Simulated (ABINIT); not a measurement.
## A GW chain in ABINIT: Ca2Pb (Fm-3m)

Wanted: ground state, empty states, screening and self-energy for Ca2Pb (Fm-3m).

Main program and level: ABINIT 10.8.3; PBEsol and many-body steps on it, plane waves.

### 1. Set-up

It takes space group Fm-3m (No. 225, cubic). Conventional cell: a = 7.603 Å, b = 7.603 Å, c = 7.603 Å, α = 90.00°, β = 90.00°, γ = 90.00°. Nearest to Ca lie 4 Pb at 3.29 Å. Pb has 8 Ca at 3.29 Å nearest. Farther neighbours are not listed.

The cell and positions are those that the Materials Project relaxed with its own functionals (PBE, PBE+U or r2SCAN), kept fixed.

### 2. Ground state

This step: ABINIT 10.8.3; DFT, PBEsol with spin-orbit coupling, plane waves, norm-conserving pseudopotentials.

The ground-state density comes first.

File run.abi:

```
acell 3*1.0 Angstrom
rprim 
  0.000000000000 3.801573480000 3.801573480000
  3.801573480000 0.000000000000 3.801573480000
  3.801573480000 3.801573480000 0.000000000000
ntypat 2
znucl 20 82
natom 3
typat 1 1 2
xred 
  0.750000000000 0.750000000000 0.750000000000
  0.250000000000 0.250000000000 0.250000000000
  0.000000000000 0.000000000000 0.000000000000
pp_dirpath "pseudos"
pseudos "Ca.upf, Pb.upf"
ecut 32
nspinor 2
ngkpt 4 4 4
nshiftk 1
shiftk 0 0 0
kptopt 1
chksymbreak 0
nband 52
occopt 1
tolvrs 1e-10
nstep 60
prtwf 0
optforces 0
optstress 0
indata_prefix "in"
outdata_prefix "out"
tmpdata_prefix "tmp"
```

The run is started by

```console
> OMP_NUM_THREADS=1 mpirun -n 4 abinit run.abi > log
```

Numbers of over 12 decimals in the logs are rounded to 6 here.

The program printed:

```text
.Version 10.8.3 of ABINIT. v10.8.2 released Aug 2026.

 Symmetries : space group Fm -3 m (#225); Bravais cF (face-center cubic)
================================================================================
 Values of the parameters that define the memory need of the present run
     intxc =       0    ionmov =       0      iscf =       7    lmnmax =      18
     lnmax =      18     mgfft =      54  mpssoang =       5    mqgrid =    3001
     natom =       3  nloc_mem =       1    nspden =       1   nspinor =       2
    nsppol =       1      nsym =      48    n1xccc =    2501    ntypat =       2
    occopt =       1   xclevel =       2
-    mband =          52        mffmem =           1         mkmem =           2
       mpw =        6434          nfft =      157464          nkpt =           8
================================================================================
  Rough estimation (10% accuracy) of disk space for files :
================================================================================

--------------------------------------------------------------------------------
------------- Echo of variables that govern the present computation ------------
--------------------------------------------------------------------------------
 -outvars: echo values of preprocessed input variables --------
            acell      1.8897261259E+00  1.8897261259E+00  1.8897261259E+00 Bohr

      chksymbreak           0
             ecut      3.20000000E+01 Hartree
-          fftalg         312

              ixc     -116133
              kpt      0.00000000E+00  0.00000000E+00  0.00000000E+00
                       2.50000000E-01  0.00000000E+00  0.00000000E+00
                       5.00000000E-01  0.00000000E+00  0.00000000E+00
                       2.50000000E-01  2.50000000E-01  0.00000000E+00
                       5.00000000E-01  2.50000000E-01  0.00000000E+00
                      -2.50000000E-01  2.50000000E-01  0.00000000E+00
                       5.00000000E-01  5.00000000E-01  0.00000000E+00
                      -2.50000000E-01  5.00000000E-01  2.50000000E-01
         kptrlatt        4    0    0      0    4    0      0    0    4
          kptrlen      4.06384604E+01
P           mkmem           2
            natom           3
            nband          52
            ngfft          54      54      54
             nkpt           8
          nspinor           2
            nstep          60
             nsym          48
           ntypat           2
              occ      1.000000  1.000000  1.000000  1.000000  1.000000  1.000000
                       1.000000  1.000000  1.000000  1.000000  1.000000  1.000000
                       1.000000  1.000000  1.000000  1.000000  1.000000  1.000000
                       1.000000  1.000000  1.000000  1.000000  1.000000  1.000000
                       1.000000  1.000000  1.000000  1.000000  1.000000  1.000000
                       1.000000  1.000000  1.000000  1.000000  1.000000  1.000000
                       1.000000  1.000000  1.000000  1.000000  1.000000  1.000000
                       0.000000  0.000000  0.000000  0.000000  0.000000  0.000000
                       0.000000  0.000000  0.000000  0.000000
        optforces           0
        optstress           0
            prtwf           0
            rprim      0.0000000000E+00  3.8015734800E+00  3.8015734800E+00
                       3.8015734800E+00  0.0000000000E+00  3.8015734800E+00
                       3.8015734800E+00  3.8015734800E+00  0.0000000000E+00
          spgroup         225

           tolvrs      1.00000000E-10

             xred      7.5000000000E-01  7.5000000000E-01  7.5000000000E-01
                       2.5000000000E-01  2.5000000000E-01  2.5000000000E-01
[...]
znucl       20.00000   82.00000

================================================================================

 chkinp: Checking input parameters for consistency.

================================================================================
== DATASET  1 ==================================================================
-   mpi_nproc: 4, omp_nthreads: 1 (-1 if OMP is not activated)

--- !DatasetInfo
iteration_state: {dtset: 1, }
dimensions: {natom: 3, nkpt: 8, mband: 52, nsppol: 1, nspinor: 2, nspden: 1, mpw: 6434, }
cutoff_energies: {ecut:  32.0, pawecutdg:  -1.0, }
electrons: {nelect:   4.20000000E+01, charge:   0.00000000E+00, occopt:   1.00000000E+00, tsmear:   1.00000000E-02, }

 Real(R)+Recip(G) space primitive vectors, cartesian coordinates (Bohr,Bohr^-1):
 R(1)=  0.0000000  7.1839327  7.1839327  G(1)= -0.0695998  0.0695998  0.0695998
 R(2)=  7.1839327  0.0000000  7.1839327  G(2)=  0.0695998 -0.0695998  0.0695998
 R(3)=  7.1839327  7.1839327  0.0000000  G(3)=  0.0695998  0.0695998 -0.0695998
 Unit cell volume ucvol=  7.4150958E+02 bohr^3
 Angles (23,13,12)=  6.00000000E+01  6.00000000E+01  6.00000000E+01 degrees

 getcut: wavevector=  0.0000  0.0000  0.0000  ngfft=  54  54  54
         ecut(hartree)=     32.000   => boxcut(ratio)=   2.08797

--- Pseudopotential description ------------------------------------------------
- Ca Generated using ONCVPSP code by D. R. Hamann
- 20.00000  10.00000  180509                  znucl, zion, pspdat
12 -116133 2 -1 1746                          pspcod,pspxc,lmax,lloc,mmax
     nproj     2     3     2     0
     spin-orbit psp
        nprojso     4     2     0
  pspatm : epsatm=   12.46569982
         --- l  ekb(1:nproj) -->
[...]
1    2.999586    0.458246    0.000021
[...]
spin-orbit 1    0.048466   -0.009333    0.003358   -0.000050
  spin-orbit 2    0.003087    0.001219
 pspatm: atomic psp has been read  and splines computed

- Pb Generated using ONCVPSP code by D. R. Hamann
- 82.00000  22.00000  180509                  znucl, zion, pspdat
12 -116133 2 -1 1760                          pspcod,pspxc,lmax,lloc,mmax
     nproj     2     4     4     0
     spin-orbit psp
        nprojso     4     4     0
  pspatm : epsatm=   27.25424621
         --- l  ekb(1:nproj) -->
[...]
1    7.396435    1.291849    0.012601    0.004016
             2    3.403104    0.428771    0.001368    0.000153
  spin-orbit 1    1.480451   -0.577089    0.097468   -0.023225
  spin-orbit 2    0.180442   -0.057075    0.015757   -0.000838
 pspatm: atomic psp has been read  and splines computed

   2.19179713E+03                                ecore*ucvol(ha*bohr**3)
--------------------------------------------------------------------------------

_setup2: Arith. and geom. avg. npw (full set) are    6410.078    6410.064

================================================================================

--- !BeginCycle
iteration_state: {dtset: 1, }
solver: {iscf: 7, nstep: 60, nline: 4, wfoptalg: 0, }
tolerances: {tolvrs: 1.00E-10, }

     iter   Etot(hartree)      deltaE(h)  residm     vres2
 ETOT  1  -286.86363597652    -2.869E+02 2.431E-01 8.536E+01
 ETOT  2  -287.23330991613    -3.697E-01 4.922E-03 1.183E+01
 ETOT  3  -287.23504143479    -1.732E-03 2.359E-03 3.938E+00
 ETOT  4  -287.23548703403    -4.456E-04 1.813E-03 4.414E-01
 ETOT  5  -287.23550604322    -1.901E-05 1.197E-03 1.145E-01
 ETOT  6  -287.23551815192    -1.211E-05 6.131E-04 1.317E-03
 ETOT  7  -287.23551827083    -1.189E-07 4.233E-04 5.392E-05
 ETOT  8  -287.23551828445    -1.363E-08 5.155E-04 2.378E-06
 ETOT  9  -287.23551828512    -6.704E-10 2.815E-04 1.765E-07
 ETOT 10  -287.23551828514    -2.052E-11 3.260E-04 1.251E-09
 ETOT 11  -287.23551828511     3.155E-11 4.145E-04 2.804E-11

 At SCF step   11       vres2   =  2.80E-11 < tolvrs=  1.00E-10 =>converged.

--- !ResultsGS
iteration_state: {dtset: 1, }
comment   : Summary of ground state results
lattice_vectors:
- [  0.0000000,   7.1839327,   7.1839327, ]
- [  7.1839327,   0.0000000,   7.1839327, ]
- [  7.1839327,   7.1839327,   0.0000000, ]
lattice_lengths: [  10.15962,   10.15962,   10.15962, ]
lattice_angles: [ 60.000,  60.000,  60.000, ] # degrees, (23, 13, 12)
lattice_volume:   7.4150958E+02
convergence: {deltae:  3.155E-11, res2:  2.804E-11, residm:  4.145E-04, diffor:  0.000E+00, }
etotal    :  -2.87235518E+02
entropy   :   0.00000000E+00
fermie    :   1.81110834E-01
cartesian_stress_tensor: null
pressure_GPa: null
xred      :
- [  7.5000E-01,   7.5000E-01,   7.5000E-01, Ca]
- [  2.5000E-01,   2.5000E-01,   2.5000E-01, Ca]
- [  0.0000E+00,   0.0000E+00,   0.0000E+00, Pb]
cartesian_forces: null
force_length_stats: {min: null, max: null, mean: null, }

 Integrated electronic density in atomic spheres:
 ------------------------------------------------
 Atom  Sphere_radius  Integrated_density
[...]
2        2.00000          7.57360775
    3        2.00000         18.00290415
================================================================================

 ----iterations are completed or convergence reached----

 Mean square residual over all n,k,spin=   32.858E-07; max=  41.453E-05
 reduced coordinates (array xred) for    3 atoms
       0.750000000000      0.750000000000      0.750000000000
       0.250000000000      0.250000000000      0.250000000000
       0.000000000000      0.000000000000      0.000000000000
 rms dE/dt=  0.0000E+00; max dE/dt=  0.0000E+00; dE/dt below (all hartree)
    1       0.000000000000      0.000000000000      0.000000000000
    2       0.000000000000      0.000000000000      0.000000000000
    3       0.000000000000      0.000000000000      0.000000000000

 cartesian coordinates (angstrom) at end:
    1      5.702360     5.702360     5.702360
    2      1.900787     1.900787     1.900787
    3      0.000000     0.000000     0.000000
 length scales=  1.889726125908  1.889726125908  1.889726125908 bohr
              =  1.000000000000  1.000000000000  1.000000000000 angstroms
 prteigrs : about to open file out_EIG
 Fermi (or HOMO) energy (hartree) =   0.18111   Average Vxc (hartree)=  -0.31637
 Eigenvalues (hartree) for nkpt=   8  k points:
 kpt#   1, nband= 52, wtk=  0.01563, kpt=  0.0000  0.0000  0.0000 (reduced coord)
  -4.88820   -4.88820   -3.36165   -3.36165   -2.53697   -2.53697   -2.53697   -2.53697
  -1.33369   -1.33369   -1.33294   -1.33294   -0.64884   -0.64884   -0.64592   -0.64592
  -0.63504   -0.63504   -0.63504   -0.63504   -0.63190   -0.63190   -0.63190   -0.63190
  -0.44026   -0.44026   -0.44026   -0.44026   -0.34659   -0.34659   -0.34576   -0.34576
  -0.34576   -0.34576   -0.11149   -0.11149    0.13722    0.13722    0.17214    0.17214
   0.17214    0.17214    0.20434    0.20434    0.23887    0.23887    0.23887    0.23887
   0.33595    0.33619    0.33643    0.33710
 prteigrs : prtvol=0 or 1, do not print more k-points.

--- !EnergyTerms
iteration_state     : {dtset: 1, }
comment             : Components of total free energy in Hartree
kinetic             :  8.54432768811356E+01
hartree             :  9.50026368281717E+01
xc                  : -4.83180543702216E+01
Ewald energy        : -1.41276931621375E+02
psp_core            :  2.95585814161919E+00
local_psp           : -3.00799662741666E+02
non_local_psp       :  1.97573585972221E+01
total_energy        : -2.87235518285113E+02
total_energy_eV     : -7.81607663162075E+03
band_energy         : -4.28250072866939E+01

== END DATASET(S) ==============================================================
================================================================================

 -outvars: echo values of variables after computation  --------
           etotal     -2.8723551829E+02
            nband          52
             nkpt           8
          spgroup         225
 [... the other variables as echoed above ...]

 Calculation completed.
```

Wall time 3.8 min (4 MPI ranks of AMD EPYC 7571, shared host); peak memory 0.53 GiB; 15 min of CPU time.

This step gave:

| Item | Value |
| --- | --- |
| total energy | -7816.0766 eV |
| gap | 0.3186 eV |
| k of the valence top | 0.5, 0, 0 |
| k of the conduction bottom | 0.5, 0.5, 0 |
| least direct gap | 0.3992 eV |

The gap is indirect, with the least direct gap 0.08 eV higher.

### 3. Empty states on the mesh, 2×2×2 mesh, 162 bands

The sums over transitions need many empty states on a uniform mesh; this step solves for them.

run.abi: that of step 2 with these lines changed.

```diff
@@ -17,3 +17,3 @@
 nspinor 2
-ngkpt 4 4 4
+ngkpt 2 2 2
 nshiftk 1
@@ -22,9 +22,10 @@
 chksymbreak 0
-nband 52
-occopt 1
-tolvrs 1e-10
+iscf -2
+irdden 1
+istwfk *1
+nband 162
+nbdbuf 14
+tolwfr 1e-09
 nstep 60
-prtwf 0
-optforces 0
-optstress 0
+prtvol 0
 indata_prefix "in"
```

The program printed:

```text
.Version 10.8.3 of ABINIT. v10.8.2 released Aug 2026.

 Symmetries : space group Fm -3 m (#225); Bravais cF (face-center cubic)
[... echo of the input left out ...]
== DATASET  1 ==================================================================
-   mpi_nproc: 4, omp_nthreads: 1 (-1 if OMP is not activated)
-    --> not optimal distribution: autoparal keyword recommended in input file <--

--- !DatasetInfo
iteration_state: {dtset: 1, }
dimensions: {natom: 3, nkpt: 3, mband: 162, nsppol: 1, nspinor: 2, nspden: 1, mpw: 6434, }
cutoff_energies: {ecut:  32.0, pawecutdg:  -1.0, }
electrons: {nelect:   4.20000000E+01, charge:   0.00000000E+00, occopt:   1.00000000E+00, tsmear:   1.00000000E-02, }

 Real(R)+Recip(G) space primitive vectors, cartesian coordinates (Bohr,Bohr^-1):
 R(1)=  0.0000000  7.1839327  7.1839327  G(1)= -0.0695998  0.0695998  0.0695998
 R(2)=  7.1839327  0.0000000  7.1839327  G(2)=  0.0695998 -0.0695998  0.0695998
 R(3)=  7.1839327  7.1839327  0.0000000  G(3)=  0.0695998  0.0695998 -0.0695998
 Unit cell volume ucvol=  7.4150958E+02 bohr^3
 Angles (23,13,12)=  6.00000000E+01  6.00000000E+01  6.00000000E+01 degrees

 getcut: wavevector=  0.0000  0.0000  0.0000  ngfft=  54  54  54
         ecut(hartree)=     32.000   => boxcut(ratio)=   2.08797

--- Pseudopotential description ------------------------------------------------
- Ca Generated using ONCVPSP code by D. R. Hamann
- 20.00000  10.00000  180509                  znucl, zion, pspdat
12 -116133 2 -1 1746                          pspcod,pspxc,lmax,lloc,mmax
     nproj     2     3     2     0
     spin-orbit psp
        nprojso     4     2     0
  pspatm : epsatm=   12.46569982
         --- l  ekb(1:nproj) -->
             0    0.973558   10.055048
             1    2.999586    0.458246    0.000021
             2   -3.446888   -1.091508
  spin-orbit 1    0.048466   -0.009333    0.003358   -0.000050
  spin-orbit 2    0.003087    0.001219
 pspatm: atomic psp has been read  and splines computed

- Pb Generated using ONCVPSP code by D. R. Hamann
- 82.00000  22.00000  180509                  znucl, zion, pspdat
12 -116133 2 -1 1760                          pspcod,pspxc,lmax,lloc,mmax
     nproj     2     4     4     0
     spin-orbit psp
        nprojso     4     4     0
  pspatm : epsatm=   27.25424621
         --- l  ekb(1:nproj) -->
             0    2.130668   16.697763
             1    7.396435    1.291849    0.012601    0.004016
             2    3.403104    0.428771    0.001368    0.000153
  spin-orbit 1    1.480451   -0.577089    0.097468   -0.023225
  spin-orbit 2    0.180442   -0.057075    0.015757   -0.000838
 pspatm: atomic psp has been read  and splines computed

--------------------------------------------------------------------------------

================================================================================
 prteigrs : about to open file out_EIG
 Non-SCF case, kpt    1 (  0.00000  0.00000  0.00000), residuals and eigenvalues=
  4.74E-10  7.97E-10  2.03E-10  2.93E-10  3.88E-10  5.27E-10  5.13E-10  6.90E-10
  2.87E-10  4.11E-10  2.51E-10  3.46E-10  2.29E-10  9.16E-10  1.92E-10  2.28E-10
  1.55E-10  3.29E-10  3.96E-10  8.95E-10  1.55E-10  3.94E-10  5.24E-10  9.84E-10
[...]
9.99E-06  5.71E-05
 -4.8882E+00 -4.8882E+00 -3.3616E+00 -3.3616E+00 -2.5370E+00 -2.5370E+00
 -2.5370E+00 -2.5370E+00 -1.3337E+00 -1.3337E+00 -1.3329E+00 -1.3329E+00
 -6.4884E-01 -6.4884E-01 -6.4592E-01 -6.4592E-01 -6.3504E-01 -6.3504E-01
[...]
1.2077E+00  1.2077E+00  1.2210E+00  1.2210E+00  1.2210E+00  1.2210E+00
  1.2242E+00  1.2242E+00  1.2483E+00  1.2483E+00  1.2483E+00  1.2484E+00
 prteigrs : prtvol=0 or 1, do not print more k-points.

--- !ResultsGS
iteration_state: {dtset: 1, }
comment   : Summary of ground state results
lattice_vectors:
- [  0.0000000,   7.1839327,   7.1839327, ]
- [  7.1839327,   0.0000000,   7.1839327, ]
- [  7.1839327,   7.1839327,   0.0000000, ]
lattice_lengths: [  10.15962,   10.15962,   10.15962, ]
lattice_angles: [ 60.000,  60.000,  60.000, ] # degrees, (23, 13, 12)
lattice_volume:   7.4150958E+02
convergence: {deltae:  0.000E+00, res2:  0.000E+00, residm:  9.946E-10, diffor:  0.000E+00, }
etotal    :  -2.87235518E+02
entropy   :   0.00000000E+00
fermie    :   1.81110834E-01
cartesian_stress_tensor: null
pressure_GPa: null
xred      :
- [  7.5000E-01,   7.5000E-01,   7.5000E-01, Ca]
- [  2.5000E-01,   2.5000E-01,   2.5000E-01, Ca]
- [  0.0000E+00,   0.0000E+00,   0.0000E+00, Pb]
cartesian_forces: null
force_length_stats: {min: null, max: null, mean: null, }

 Integrated electronic density in atomic spheres:
 ------------------------------------------------
 Atom  Sphere_radius  Integrated_density
[...]
================================================================================

 ----iterations are completed or convergence reached----

 Mean square residual over all n,k,spin=   47.643E-11; max=  99.464E-11
 reduced coordinates (array xred) for    3 atoms
[...]
0.250000000000      0.250000000000      0.250000000000
       0.000000000000      0.000000000000      0.000000000000

 cartesian coordinates (angstrom) at end:
    1      5.702360     5.702360     5.702360
    2      1.900787     1.900787     1.900787
    3      0.000000     0.000000     0.000000
 length scales=  1.889726125908  1.889726125908  1.889726125908 bohr
              =  1.000000000000  1.000000000000  1.000000000000 angstroms
 prteigrs : about to open file out_EIG
 Eigenvalues (hartree) for nkpt=   3  k points:
 kpt#   1, nband=162, wtk=  0.12500, kpt=  0.0000  0.0000  0.0000 (reduced coord)
[...]
1.12925    1.12925    1.20683    1.20683    1.20768    1.20768    1.20768    1.20768
   1.22095    1.22095    1.22095    1.22095    1.22420    1.22420    1.24829    1.24829
   1.24830    1.24839
 prteigrs : prtvol=0 or 1, do not print more k-points.

== END DATASET(S) ==============================================================
================================================================================

 -outvars: echo values of variables after computation  --------
            nband         162
             nkpt           3
          spgroup         225
 [... the other variables as echoed above ...]

 Calculation completed.
```

The job ended after 8.5 min (4 MPI ranks; peak memory 0.51 GiB).

Numbers from this step:

| Property | Result |
| --- | --- |
| gap | 0.3186 eV |
| k of the valence top | 0.5, 0, 0 |
| k of the conduction bottom | 0.5, 0.5, 0 |
| least direct gap | 0.3992 eV |
| k points computed | 3 |
| lowest point of the top converged band, above the valence top | 27.80 eV |

On this mesh the gap is 0.319 eV.

(Continued in part 2 of 2.)

[Paths, hosts, dates, memory and timing lines, banners, echoed tables and standing remarks are left out of the program output.]

[Logs are printed without paths, hosts, clocks, repeated set-up lines and the standing remarks that a program may print on its own settings, such as how far it seeks lower states.]

[Runs of the session that timed out or met a known fault of the program may be left out.]

[Hosts, paths, dates, database ids (printed as entryN), source tags and the programs' standing remarks are cut or masked in the printed files.]

[G0W0 gaps are taken among the corrected bands and points alone; a level outside them can change the order at an edge.]

[Where the unnamed code stands beside ABINIT at settings called matched, ABINIT's density can come from a denser mesh and the files from another edition; pairs whose starting gaps differed by over 0.03 eV were left out, so agreement reads better than it is.]
